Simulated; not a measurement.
# Na2MoO4 (Fd-3m): Ir_Mo, q = −1, part 2 of 2

How does the lattice of Na2MoO4 (Fd-3m) respond to Ir_Mo at charge −1, and which states lie at the filling edge? The model is a cell of 56 host atoms with 1 Mo taken out and 1 Ir put in.

Plane-wave PAW DFT, PBEsol; relaxation and single points of a defect supercell at fixed charge in a uniform background.

So far: The starting structure; Relaxing the atoms, PBEsol.

### Step 3. Levels and charges at this geometry

Level of this step: plane-wave PAW DFT, PBEsol; single point of a charged defect supercell on the structure relaxed with PBEsol.

Defect states can disperse in a cell of this size, so the energy is taken again at a 2×2×2 shifted mesh, on the relaxed structure. This run also reports how far each state near the gap is spread, and the spin density at the nuclei.

The sampling is now a 2×2×2 shifted mesh.

qm1_M2.point/input.yaml reads:

```yaml
crystal:
  checkpoint: "../qm1_M2.relax.run"
  host: checkpoint
total_charge: -1
basis:
  ecutwfc: 420
  xc_grid: 2
hamiltonian:
  xc: pbesol
kpoints:
  mp_grid: { grid: [2, 2, 2], shift: [0.5, 0.5, 0.5] }
magnetization:
  spin_polarized: true
  initial_magnetization: 2
  spin_locking: { lock_magnetization: hard }
scf:
  occupations: { method: fermi_dirac, width: 0.01 }
  max_iter: 80
output:
  forces: true
  eigenvalues: true
  charged_corrections:
    epsilon: 2.94
    static_epsilon: 6.43
    defect_position: [0.5, 0.5, 0.5]
  eigenstates: { localisation: true }
  populations: true
  efg: {}
  band_densities: [{ bands: [v1, v1] }, { bands: [c1, c1] }]
  write_density: true
  write_potential: true
  volumetric_format: npy
checkpoint:
  read: "../qm1_M2.relax.run"
  write: "../qm1_M2.point.run"
  compress: false
  write_wavefunctions: false
  write_every: 100000
```

Started as:

```
> dft run input.yaml --threads 4 --pin off --max-ram 7536MiB --backend cpu --events-out ev --progress --plain --runs-dir out
```

Numbers of over 12 decimals in the logs are rounded to 6 here.

What it wrote:

```text
[...]
crystal.checkpoint: the structure is that of <dir>, a `relax` run, at its step 10: its result, under pbesol at a charge of -1 e; 56 atoms read, 0 with a starting moment; crystal.structure_sha256 for this input is
Mo, Ir: output.efg is read without spin–orbit coupling, which moves field gradients at and beside such atoms by some per cent and up to a factor of two; PAW files take it under magnetization.noncollinear and magnetization.spin_orbit
[...]
Crystal: 56 atoms, lattice volume = 750.032 Å³
Basis set: ecut = 420 eV, 14771 PW (Γ), exchange–correlation on 128×128×128 points (8 copies of the dense FFT grid, shifted against one another)
Bands: 283, of which v1, the nominal top of the filled ones, is band 226 counted from 1 (225 counted from 0)
Symmetry: 1 space group operations
[...]
k-points: 4 of 8 (time reversal used)
[...]
Stability of the state it starts from, as read at its close in the collinear treatment: not read negative (Ritz values of 1 − χ₀K, real part plus size of imaginary part, from 1.1 to 1.1, by its mixing steps under no symmetry); [...]
Starting moments: Σ|m| = 2 μB on 56 of 56 sites; this step starts from the density that it was given
[...]
iter 1 solved again at ethr=9.05e-8 eV; its pass at ethr=3.10e-3 eV (dr2=4.09e-4 eV) is discarded
[...]
SCF iter   6: F=-87661.520053 eV  HF=-87661.520053 eV  |F-HF|=2.12e-8  |Δ(HF+E_count)|=   2.23e-8  Δρ=1.26e-6 (↑1.13e-6 ↓1.26e-6)  dr2=4.05e-8  dr2_m=1.73e-9  M=2.000 μB ∫|m|=2.049 μB  ethr=2.21e-11  ⟨swp⟩=7.0  Hψ=10387  notcnv=0
SCF 1 converged in 6 iterations: F = -87661.520053 eV  dr2 = 4.05e-8
[...]
SCF converged after 6 iterations
[...]
Magnetization: 2.0000 μB (227.0000 up, 225.0000 down)
Absolute magnetization: 2.0506 μB (∫|ρ↑−ρ↓|, with the PAW one-centre terms)
[...]
Per-site moments (μB) at R_I (Å): [(3.9341764742521114e-5, 0.975618), (0.00123643, 0.944821), (-0.000137609, 0.973177), [... 53 left out ...]
Free energy (F): -87661.520053 eV
[...]
Internal energy: -87661.520053 eV  (E = F + TS)
E sigma→0 (E₀):  -87661.520053 eV
Fermi energy:    7.799853 (↑ 7.941756, ↓ 7.615370) eV
[...]
--- Forces (eV/Å), atoms counted from 1 ---
  atom   1  Na     0.00023183    -0.00119054     0.00057602
  atom   2  Na     0.00088083    -0.00010790     0.00034603
  atom   3  Na     0.00097100    -0.00141017    -0.00091975
  [... 1 atom left out ...]
  atom   5  Na    -0.00037708    -0.00129307    -0.00028719
  [... 2 atoms left out ...]
  atom   8  Na    -0.00076250    -0.00044412    -0.00029006
  [... 1 atom left out ...]
  atom  10  Na     0.00001245    -0.00148407     0.00003450
  [... 2 atoms left out ...]
  atom  13  Na    -0.00075525    -0.00009421    -0.00160009
  [... 6 atoms left out ...]
  atom  20  Ir     0.00343145    -0.01027293     0.00836734
  [... 9 atoms left out ...]
  atom  30  O     -0.00538115     0.00716058     0.01091811
  [... 5 atoms left out ...]
  atom  36  O      0.00374051     0.00622945    -0.00799977
  [... 2 atoms left out ...]
  atom  39  O     -0.00472922     0.00413345     0.00196963
  [... 9 atoms left out ...]
  atom  49  O      0.00295547    -0.00151718    -0.00299859
  [... 7 atoms left out ...]
  max |Σ_I F_I| component: 1.23e-4 eV/Å
--- PAW observables at the nuclei: V_zz in 10²¹ V/m², potentials from the cell's mean, atoms counted from 1 ---
  [... 4 lines on atoms farther from the defect left out ...]
  atom   3  Na V_zz =    +0.808193   η = 0.5072   by run symmetry: allowed
            electrostatic potential = -978.714807 V   contact ρ = 5876.027899 e/Å³   contact ρ_s (e/Å³): all electrons -0.010518, valence -0.010226
  [... 2 lines on atoms farther from the defect left out ...]
  atom   5  Na V_zz =    +1.148912   η = 0.6584   by run symmetry: allowed
[...]
atom   8  Na V_zz =    +0.814356   η = 0.5242   by run symmetry: allowed
[...]
atom  10  Na V_zz =    +0.815558   η = 0.5259   by run symmetry: allowed
[...]
atom  13  Na V_zz =    +0.811389   η = 0.5294   by run symmetry: allowed
[...]
atom  20  Ir V_zz =    +3.953497   η = 0.1843   by run symmetry: allowed
[...]
atom  30  O  V_zz =    +9.925656   η = 0.4120   by run symmetry: allowed
[...]
atom  36  O  V_zz =    +9.910760   η = 0.4157   by run symmetry: allowed
[...]
atom  39  O  V_zz =    +9.937140   η = 0.4153   by run symmetry: allowed
[...]
atom  49  O  V_zz =    +9.939812   η = 0.4112   by run symmetry: allowed
[...]
--- Charged-cell corrections in eV (Makov–Payne, q = -1.000 e, ε = 2.940 of the electrons, 6.430 with the ions) ---
[...]
E_corr1          = +0.764750  (monopole, q²α_M/2εL)
  F Makov-Payne    = n/a  (the rows are of the electrons' constant alone; dft place-levels tells what screens the charge)
[...]
--- Band table (eV; the first three rows and the last of 8) ---
[...]
[... further k-points left out ...]
--- Löwdin populations: 56 sites ---
  site symbol       q [e]    m [muB]
     0     Na      8.2601     0.0001
     1     Na      8.2639     0.0014
     2     Na      8.2626    -0.0010
  [... 1 atom left out ...]
     4     Na      8.2639     0.0014
  [... 2 atoms left out ...]
     7     Na      8.2625    -0.0010
  [... 1 atom left out ...]
     9     Na      8.2625    -0.0010
  [... 2 atoms left out ...]
    12     Na      8.2626    -0.0010
  [... 6 atoms left out ...]
    19     Ir     15.4675     0.9947
  [... 9 atoms left out ...]
    29      O      6.8479     0.2303
  [... 5 atoms left out ...]
    35      O      6.8479     0.2297
  [... 2 atoms left out ...]
    38      O      6.8496     0.2296
  [... 9 atoms left out ...]
    48      O      6.8490     0.2307
  [... 7 atoms left out ...]
  spilling = 0.004837 (of n_electrons = 452.000000)
--- Band densities, each state counted as filled ---
  window                                       electrons  max residual (eV)  cut levels
  bands: [v1, v1]                    1.000000 + 1.000000             1.1e-4           0
  bands: [c1, c1]                    1.000000 + 1.000000             1.2e-4           0
```

Run time: 1.9 min. Hardware: 4 threads of Arm Neoverse V1, shared host; peak memory 4.4 GiB; 7.6 min of CPU time.

Under PBEsol at a 2×2×2 shifted mesh the largest force component on this structure is 0.02 eV/Å.

States next to the filling edge at the first k-point, on the run's own zero (eigenstates.tsv). The participation number counts the atoms that a state is spread over, of 56; bands count from 0.

```tsv
spin	band	energy (eV)	occupation	participation	largest share on	share
down	219	4.271	1.00	13.4	O30	0.15
down	220	4.505	1.00	10.3	O36	0.16
down	221	4.876	1.00	5.1	O49	0.23
down	222	5.091	1.00	5.1	O49	0.22
down	223	5.245	1.00	4.8	O49	0.23
down	224	7.290	1.00	3.8	Ir20	0.45
down	225	7.941	0.00	4.0	Ir20	0.45
down	226	8.407	0.00	4.8	Ir20	0.42
down	227	8.585	0.00	13.6	Ir20	0.20
down	228	8.598	0.00	15.8	Mo19	0.16
down	229	8.610	0.00	12.7	Mo18	0.22
up	221	4.634	1.00	5.4	O49	0.22
up	222	4.757	1.00	5.3	O49	0.23
up	223	4.795	1.00	5.0	O30	0.24
up	224	6.953	1.00	4.0	Ir20	0.44
up	225	7.146	1.00	4.2	Ir20	0.42
up	226	7.659	1.00	3.9	Ir20	0.45
up	227	8.225	0.00	4.2	Ir20	0.43
up	228	8.594	0.00	12.8	Mo19	0.19
up	229	8.607	0.00	12.8	Mo18	0.22
up	230	8.630	0.00	15.3	Mo19	0.14
up	231	8.679	0.00	14.1	Mo21	0.19
```

Under PBEsol at the first k-point of a 2×2×2 shifted mesh, the highest filled state is spin up, spread over 4 of 56 atoms, and the lowest empty one, 0.28 eV above it, is spin down, spread over 4 of 56 atoms.

Valence electrons by atom (Löwdin), nearest atoms first, with the excess over far atoms of the same element, which can also hold differences between inequivalent host sites (the log counts sites from 0):

```tsv
atom	distance from the centre (Å)	electrons	excess
Ir20	0.01	15.468	-
O30	1.85	6.848	0.143
O49	1.85	6.849	0.144
O39	1.86	6.850	0.145
O36	1.86	6.848	0.143
Na13	3.63	8.263	0.002
Na3	3.64	8.263	0.002
Na10	3.64	8.263	0.002
```

The largest moments in the atoms' spheres: Ir20 0.66, O49 0.17, O30 0.17, O36 0.17, O39 0.17, Na7 0.00 μB.

Contact couplings A = (2/3) μ0 ge μB gN μN ρs / (2S h), for each element's most abundant magnetic isotope:

```tsv
atom	isotope	distance from the centre (Å)	contact spin density (e/Å³)	A (MHz)
Ir20	193Ir	0.01	-6.41	-41.4
Na7	23Na	3.79	0.138	12.1
Na9	23Na	3.79	0.138	12.1
Na4	23Na	3.79	0.137	12.0
Na14	23Na	3.78	0.137	12.0
O39	17O	1.86	0.173	-7.8
O49	17O	1.85	0.173	-7.8
O30	17O	1.85	0.171	-7.7
O36	17O	1.86	0.171	-7.7
Na5	23Na	3.72	0.0429	3.8
```

Spin density in the ac plane at fractional y = 0.500, through the centre, with atoms of Mo and Ir within 0.45 Å of it.

Values in e/Å³, 13 rows by 16 columns, each cell a mean:
```
0.00 0.00 0.00 0.00 0.00 0.00 0.00 0.00 0.00 0.00 0.00 0.00 0.00 0.00 0.00 0.00
0.00 0.00 0.00 0.00 0.00 0.00 0.00 0.00 0.00 0.00 0.00 0.00 0.00 0.00 0.00 0.00
0.00 0.00 0.00 0.00 0.00 0.00 0.00 0.00 0.00 0.00 0.00 0.00 0.00 0.00 0.00 0.00
0.00 0.00 0.00 0.00 0.00 0.00 0.01 0.00 0.00 0.01 0.01 0.00 0.00 0.00 0.00 0.00
0.00 0.00 0.00 0.00 0.00 0.00 0.00 0.01 0.02 0.00 0.00 0.00 0.00 0.00 0.00 0.00
0.00 0.00 0.00 0.00 0.00 0.00 0.04 0.13 0.26 0.06 0.01 0.00 0.00 0.00 0.00 0.00
0.00 0.00 0.00 0.00 0.00 0.01 0.18 0.36 0.34 0.31 0.03 0.00 0.00 0.00 0.00 0.00
0.00 0.00 0.00 0.00 0.00 0.00 0.01 0.09 0.20 0.02 0.00 0.00 0.00 0.00 0.00 0.00
0.00 0.00 0.00 0.00 0.00 0.00 0.00 0.00 0.00 0.00 0.00 0.00 0.00 0.00 0.00 0.00
0.00 0.00 0.00 0.00 0.00 0.00 0.01 0.00 0.00 0.01 0.00 0.00 0.00 0.00 0.00 0.00
0.00 0.00 0.00 0.00 0.00 0.00 0.00 0.00 0.00 0.00 0.00 0.00 0.00 0.00 0.00 0.00
0.00 0.00 0.00 0.00 0.00 0.00 0.00 0.00 0.00 0.00 0.00 0.00 0.00 0.00 0.00 0.00
0.00 0.00 0.00 0.00 0.00 0.00 0.00 0.00 0.00 0.00 0.00 0.00 0.00 0.00 0.00 0.00
```
Columns run along a (9.1 Å), rows up along c (9.1 Å). Atoms in or near the plane, at fractional coordinates: Mo at (0.00, 0.00), Ir at (0.50, 0.50).

Electrostatic potential energy in the ac plane at fractional y = 0.500, through the centre, with atoms of Mo and Ir within 0.45 Å of it. With pseudopotentials it is smooth inside the atoms' cores, unlike the true potential.

Values in eV, 13 rows by 16 columns, each cell a mean:
```
-45 -20   5  10  10   9   8   8   8   8   8   9  10   8  -7 -40
 -3   4   9  11  10   8   8   8   8   8   8   9  11  10   6   0
 10  10  11  11  11  10  10  10  10  10  10  10  11  11  11  10
 10  10  10  10  11  11  11  11  12  11  11  11  11  10  10  10
  9   8   8  10  11  10   7   6   5   7   9  11  10   8   8   8
  8   8   8  10  11  10  -2 -32 -38 -13   8  11  10   8   8   8
  8   8   8  10  11   9 -11 -48 -49 -29   6  11  10   9   8   8
  8   8   8   9  11  10   2 -19 -25  -5   8  11  10   8   7   8
  9   8   8  10  11  11   9   9   9   9  10  11  10   9   8   9
 10  10  10  11  11  11  11  11  11  11  11  11  11  10  10  10
  9  10  11  11  10   9   9  10  10   9   9  10  11  11  10   9
-15   0   8  11  10   8   7   8   8   7   8   9  11  10   4 -10
-49 -27   4  10  10   9   8   8   8   8   8  10  10   8 -11 -46
```
Columns run along a (9.1 Å; values clipped at the 3rd and 97th percentile), rows up along c (9.1 Å). Atoms in or near the plane, at fractional coordinates: Mo at (0.00, 0.00), Ir at (0.50, 0.50).

Valence density in the ac plane at fractional y = 0.500, through the centre, with atoms of Mo and Ir within 0.45 Å of it. It is the smooth field of the valence electrons, not physical close to the nuclei.

Ten steps, logarithmic in the rise over the least value, from '_' (0.0 e/Å³) to '@' (8.9 e/Å³), each cell a mean:
```
@@%%**--..______________________________..::==##%%
##**==--::..______..____________..______..::--++##
==----::::..____......________......____..::------
..::::::..______......________....______....::::::
__......__________..______________________........
________________......________....________________
______________..::::::......::::::..______________
____......____..--==--::::::--==--::..____....____
____......__..::--====------======--..__........__
____......____..--====++****++==--::..____....____
______________..::--++%%@@%%##==--..______________
________________..--**@@@@@@%%++::..______________
________________..--**%%@@@@##++::..______________
______..______..::--==**%%##++==--::..____....____
____......__..::--================--..__........__
____......__..::--====--::::--====--..__........__
______..______..::----::....::----::..____________
________________........____........______________
__________________..____________..________________
..........______....__________....________........
::::--::....____......________......____..::::::::
++++----::..____......________....______..::--==++
%%##++--..______________________________..::--**%%
@@%%**--..______________________________..::==##@@
```
Columns run along a (9.1 Å), rows up along c (9.1 Å). Atoms in or near the plane, at fractional coordinates: Mo at (0.00, 0.00), Ir at (0.50, 0.50).

From the caveats of place-levels on the PBEsol run of this state at a 2×2×2 shifted mesh, each cut to its opening words:

- charge −1 (2 μB): its alignment with the host at atomic sites is doubtful: the mean over the far sites moves by -0.0885 eV from their farther parts to their nearer, more than [...]
- charge −1 (2 μB): its displacements don't fall off away from the defect: farther atoms stand 0.036 Å off the host's places

### Step 4. Results

| Item | Value |
| --- | --- |
| charge | −1 |
| total moment | 2.00 μB, locked in the input |
| energy over the lowest state of this charge, uncorrected | 0.32 eV |
| energy gained in the first finished relaxation of this state as set up | 2.06 eV, from the randomly displaced start |
| largest displacement from the ideal sites | 0.36 Å |
| neighbours of Ir20 | O 1.86, O 1.86, O 1.86, O 1.86, Na 3.64, Na 3.64, Na 3.64, Na 3.64 Å |
| correction by place-levels, image charge and alignment (PBEsol) | 0.30 eV |
| move of Ir20 off its site | 0.00 Å |
| highest filled state at the first k-point | spin up, spread over 4 of 56 atoms |
| lowest empty state at the first k-point | 0.28 eV above it, spin down, spread over 4 of 56 atoms |
| largest moment in an atom's sphere | 0.66 μB on Ir20 |
| largest contact hyperfine coupling | -41 MHz (193Ir, Ir20) |

What this shows: At charge −1 the cell relaxes by 2.06 eV from its start (a figure that depends in part on that start) in its first finished relaxation; after the last one (PBEsol) atoms stand up to 0.36 Å from the ideal sites; at the first k-point the highest filled state is spread over 4 of 56 atoms and the lowest empty one lies 0.28 eV above it. place-levels (PBEsol) holds charge −1 at 0 μB (lowest) and 2 μB (0.33 eV over the lowest), and puts (0/−1) at 3.40 eV and (−1/−2) at 4.54 eV (with band filling) above the valence top, with a gap of 4.45 eV. Another run of this charge, with another spin or start, lies 0.32 eV lower under PBEsol at a 2×2×2 shifted mesh, so this is not the ground state. The energy fell by 2.060 eV from the randomly displaced start; against the sites as typed, O30 ends farthest off, by 0.36 Å, once the mean shift is taken out. What this leaves open: PBEsol makes the gap too small and tends to spread out bound carriers; spin–orbit coupling, which can matter with heavy atoms, is left out.

[Logs are printed without paths, hosts, clocks, repeated set-up lines and the standing remarks that a program may print on its own settings, such as how far it seeks lower states.]

[Hosts, paths, dates, database ids (printed as entryN), source tags and the programs' standing remarks are cut or masked in the printed files.]

[A defect's name tells the site on which it was built; relaxed atoms can leave that site.]

[For some hosts the program warned that the k-mesh of the response run may be too coarse for force constants and the static dielectric constant; such warnings are not shown here.]
